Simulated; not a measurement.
# Formation energy and levels of the substitutional impurity Hf_Sr in SrO (Fm-3m), part 2 of 2

Aim: at which Fermi levels does Hf_Sr in SrO (Fm-3m) change its charge? The model is a cell of 54 host atoms with 1 Sr taken out and 1 Hf put in.

Place-levels on r2SCAN runs: charge-transition levels and formation energies with image-charge correction and potential alignment at the atomic sites; PAW set soft_1.

So far: The starting structure; What was run first; place-levels, r2SCAN.

**3. place-levels, r2SCAN (continued)**

Levels between the charges placed, in eV above the valence top:

```
        gap (eV)  (+2/+1)  (+1/0)  (0/−1)
r2SCAN      3.80     3.74    3.86    3.80
```

Corrections by state:

```
charge  moment (μB)  image terms and alignment (eV)  band filling (eV)  ε used  over the lowest of its charge, as the program ranks them, band filling apart (eV)
    +2          0.0                           0.681                  -   21.43                                                                              0.000
    +1          1.0                           0.255                  -   21.43                                                                              0.000
     0          0.0                           0.000             -0.069       -                                                                              0.000
    −1          1.0                          -0.086             -0.642   21.43                                                                              0.000
     0          2.0                           0.000                  -       -                                                                              0.288
```

The charged structures listed were also run neutral, and place-levels reads from each pair, by the potential or the spins, how wide the charge is by which they differ; that can be the carrier of either run.

```
charge  rms radius (Å)  spread where it is widest against the cell (Å)  wide from (Å)  reading
    +2             6.3                                            3.66           1.55     wide
    +1             6.4                                            3.70           1.55     wide
    −1             6.1                                            3.58           1.55     wide
```

The neutral runs of these pairs need not share the spin of the lowest neutral state, and very wide values only mean spread over the cell.

From the program's caveats on the states, each cut to its opening words:

- charge +2, +1 (1 μB), −1 (1 μB): how wide its charge is, is not read beside other atoms or cores, and a band state would take no correction
- charge +2, +1 (1 μB), 0, −1 (1 μB), 0 (2 μB): its alignment with the host at atomic sites is doubtful: the cell is too small to show whether the defect's potential has decayed: take a larger one
- charge +1 (1 μB): its moments are held at its close (magnetization.spin_locking), by a field of 0.077 eV a Bohr magneton, and its energy and levels are of the state that this [...]
- charge +1 (1 μB), −1 (1 μB), 0 (2 μB): flagged: stability check not made
- charge 0: a band-filling correction moves a carrier to the host's band edge, which changes its energy by -0.069 eV
- charge −1 (1 μB): a band-filling correction moves a carrier to the host's band edge, which changes its energy by -0.642 eV
- charge −1 (1 μB): the host's ions (past the first shell or, of a walk that freed a part, those that it held) aren't shown at rest: they stand up to 0.030 Å off their sites, 0.24 [...]
- charge −1 (1 μB): its moments are held at its close (magnetization.spin_locking), by a field of 0.165 eV a Bohr magneton, and its energy and levels are of the state that this [...]
- charge 0 (2 μB): its moments are held at its close (magnetization.spin_locking), by a field of 0.240 eV a Bohr magneton, and its energy and levels are of the state that this [...]

The host's formation energy from the elements is -2.976 eV per atom; it sets how far the chemical potentials can move.

Limit set by the element alone; other compounds of these elements are not counted. Chemical potentials from the elements' reference states: O 0.00 eV, Sr -5.95 eV, Hf 0.00 eV. Formation energies (O-rich), with the Fermi level at the valence top and at the conduction bottom (gap 3.80 eV):

```
charge  at valence top (eV)  at conduction bottom (eV)  correction included (eV)
    +2               -11.81                      -4.21                      0.68
    +1                -8.07                      -4.27                      0.25
     0                -4.21                      -4.21                     -0.07
    −1                -0.41                      -4.21                     -0.73
```

| Fermi level (eV) | lowest formation energy (eV) |
| --- | --- |
| 0.00 | -11.81 |
| 0.35 | -11.12 |
| 0.69 | -10.43 |
| 1.04 | -9.74 |
| 1.38 | -9.05 |
| 1.73 | -8.36 |
| 2.07 | -7.66 |
| 2.42 | -6.97 |
| 2.76 | -6.28 |
| 3.11 | -5.59 |
| 3.45 | -4.90 |
| 3.80 | -4.27 |

Limit set by the element alone; other compounds of these elements are not counted. Chemical potentials from the elements' reference states: Sr 0.00 eV, O -5.95 eV, Hf 0.00 eV. Formation energy by charge state (Sr-rich; gap 3.80 eV):

```
charge  at valence top (eV)  at conduction bottom (eV)  correction included (eV)
    +2                -5.86                       1.74                      0.68
    +1                -2.12                       1.68                      0.25
     0                 1.74                       1.74                     -0.07
    −1                 5.54                       1.74                     -0.73
```

Fermi level (eV), lowest formation energy (eV) and a bar from the least value:
```
     0.00      -5.86 
     0.35      -5.17 ###
     0.69      -4.48 #####
     1.04      -3.79 ########
     1.38      -3.10 ###########
     1.73      -2.41 ##############
     2.07      -1.71 ################
     2.42      -1.02 ###################
     2.76      -0.33 ######################
     3.11       0.36 #########################
     3.45       1.05 ###########################
     3.80       1.68 ##############################
```

**4. The same at the relaxations' own k-points**

The relaxations' own energies give the levels at their sampling, for comparison.

File levels.relax_mesh.yaml:

```yaml
host:
  run: host.relax.run
  levels_from: { run: edges.relax.run }
states: [qm1_M1.relax.run, q0.relax.run, qp1_M1.relax.run, qp2.relax.run, q0_M2.relax.run]
chemical_potentials:
  Sr:
    energy: -3555.131429
    dataset: "<sha256 of the dataset>"
  Hf:
    energy: -15733.791958
    dataset: "<sha256 of the dataset>"
```

Command:

```bash
$ dft place-levels levels.relax_mesh.yaml -- --threads 4 --pin off --max-ram 15073MiB
```

Log:

```text
(+2/+1) 3.851 eV above the valence edge (+3.876 eV without the band-filling correction), in the conduction band
[...]
formation energy of charge +2: -5.877 eV with the Fermi level at the valence edge
formation energy of charge +1: -2.026 eV with the Fermi level at the valence edge
formation energy of charge 0: +1.849 eV with the Fermi level at the valence edge
formation energy of charge -1: +5.677 eV with the Fermi level at the valence edge
  edges by r2scan of host.levels_from (edges.relax.run), its mesh sampled to repeats of 32.84 Å (the valence edge +0.075 eV and the conduction edge -0.477 eV from those of the host's own run), gap 3.799 eV; the host is sampled to repeats of 10.95 Å
[... the lines on each state left out ...]
```

Run time: 0.15 s. Hardware: 4 threads of Intel Xeon 6975P-C (Granite Rapids), shared host.

Levels between neighbouring charges, in eV above the valence top:

```
                        gap (eV)  (+2/+1)  (+1/0)  (0/−1)
one point at (¼, ¼, ¼)      3.80     3.85    3.88    3.83
  a 2×2×2 shifted mesh      3.80     3.74    3.86    3.80
```

Going from one point at (¼, ¼, ¼) to a 2×2×2 shifted mesh moves formation energies against the elements by up to 0.14 eV; band-filling terms, which differ between samplings, are in these energies.

**5. Results**

| Property | Result |
| --- | --- |
| gap of the host | 3.80 eV (r2SCAN) |
| level (plus 2/plus 1) | 3.74 eV above the valence top |
| level (plus 1/0) | 3.86 eV above the valence top, past the conduction bottom, not a change between lowest states (3.92 eV above the valence top without the band-filling term) |
| level (0/minus 1) | 3.80 eV above the valence top, at the conduction bottom, not a change between lowest states (4.37 eV above the valence top without the band-filling term) |
| lowest of the charges placed, just above the valence top (0.02 eV) | +2 |
| lowest of the charges placed, just below the conduction bottom (0.02 eV) | +1 |
| lowest formation energy at mid-gap of the charges run, O-rich | -8.01 eV |
| lowest formation energy at mid-gap of the charges run, Sr-rich | -2.06 eV |

**Reading.** Of the charges placed (−1, 0, +1 and +2), the lowest changes at 3.74 eV (+2/+1) above the valence top, in a gap of 3.80 eV. (+2/+1) lies nearer to a band edge than the share of the finite-size correction in it (0.43 eV), and that correction holds for a localised charge alone. (+2/+1) lies 0.06 eV from a band edge, less than the doubt on such levels. Charges above +2 were not placed, so these runs say nothing of levels that involve them. States placed: +2 at 0 μB; +1 at 1 μB; 0 at 0 μB and 2 μB; −1 at 1 μB. Other spin states or structures, where not listed, weren't placed. The program finds carriers beyond a band edge of the host and adds a band-filling term at charge −1 (-0.64 eV) and 0 (-0.07 eV); steps to such a charge show no bound level, and a defect level inside a band would be read the same way. Hf is taken at its element; compounds, which aren't counted here, bound the chemical potentials and would shift these formation energies. The lowest formation energy (O-rich) is negative across the gap, so the defect would form by itself: these chemical potentials lie beyond what competing compounds allow, or the host is unstable against it. Going from one point at (¼, ¼, ¼) to a 2×2×2 shifted mesh moves formation energies against the elements by up to 0.14 eV; band-filling terms, which differ between samplings, are in these energies. The program doubts the alignment of potentials for at least one state, a sign that the cell is small. Keep in mind: r2SCAN makes the gap too small and tends to spread out bound carriers; where a gas molecule sets a chemical potential or the host's formation energy, its binding is uncorrected; spin–orbit coupling, which can matter with heavy atoms, is left out; force components of up to 0.17 eV/Å remain in a run at the final settings.

[Logs are printed without paths, hosts, clocks, repeated set-up lines and the standing remarks that a program may print on its own settings, such as how far it seeks lower states.]

[Hosts, paths, dates, database ids (printed as entryN), source tags and the programs' standing remarks are cut or masked in the printed files.]

[Where a table of states has a column of steps, it counts the stored structures, which are thinned; the runs took as many ionic steps or more.]

[A defect's name tells the site on which it was built; relaxed atoms can leave that site.]

[For some hosts the program warned that the k-mesh of the response run may be too coarse for force constants and the static dielectric constant; such warnings are not shown here.]
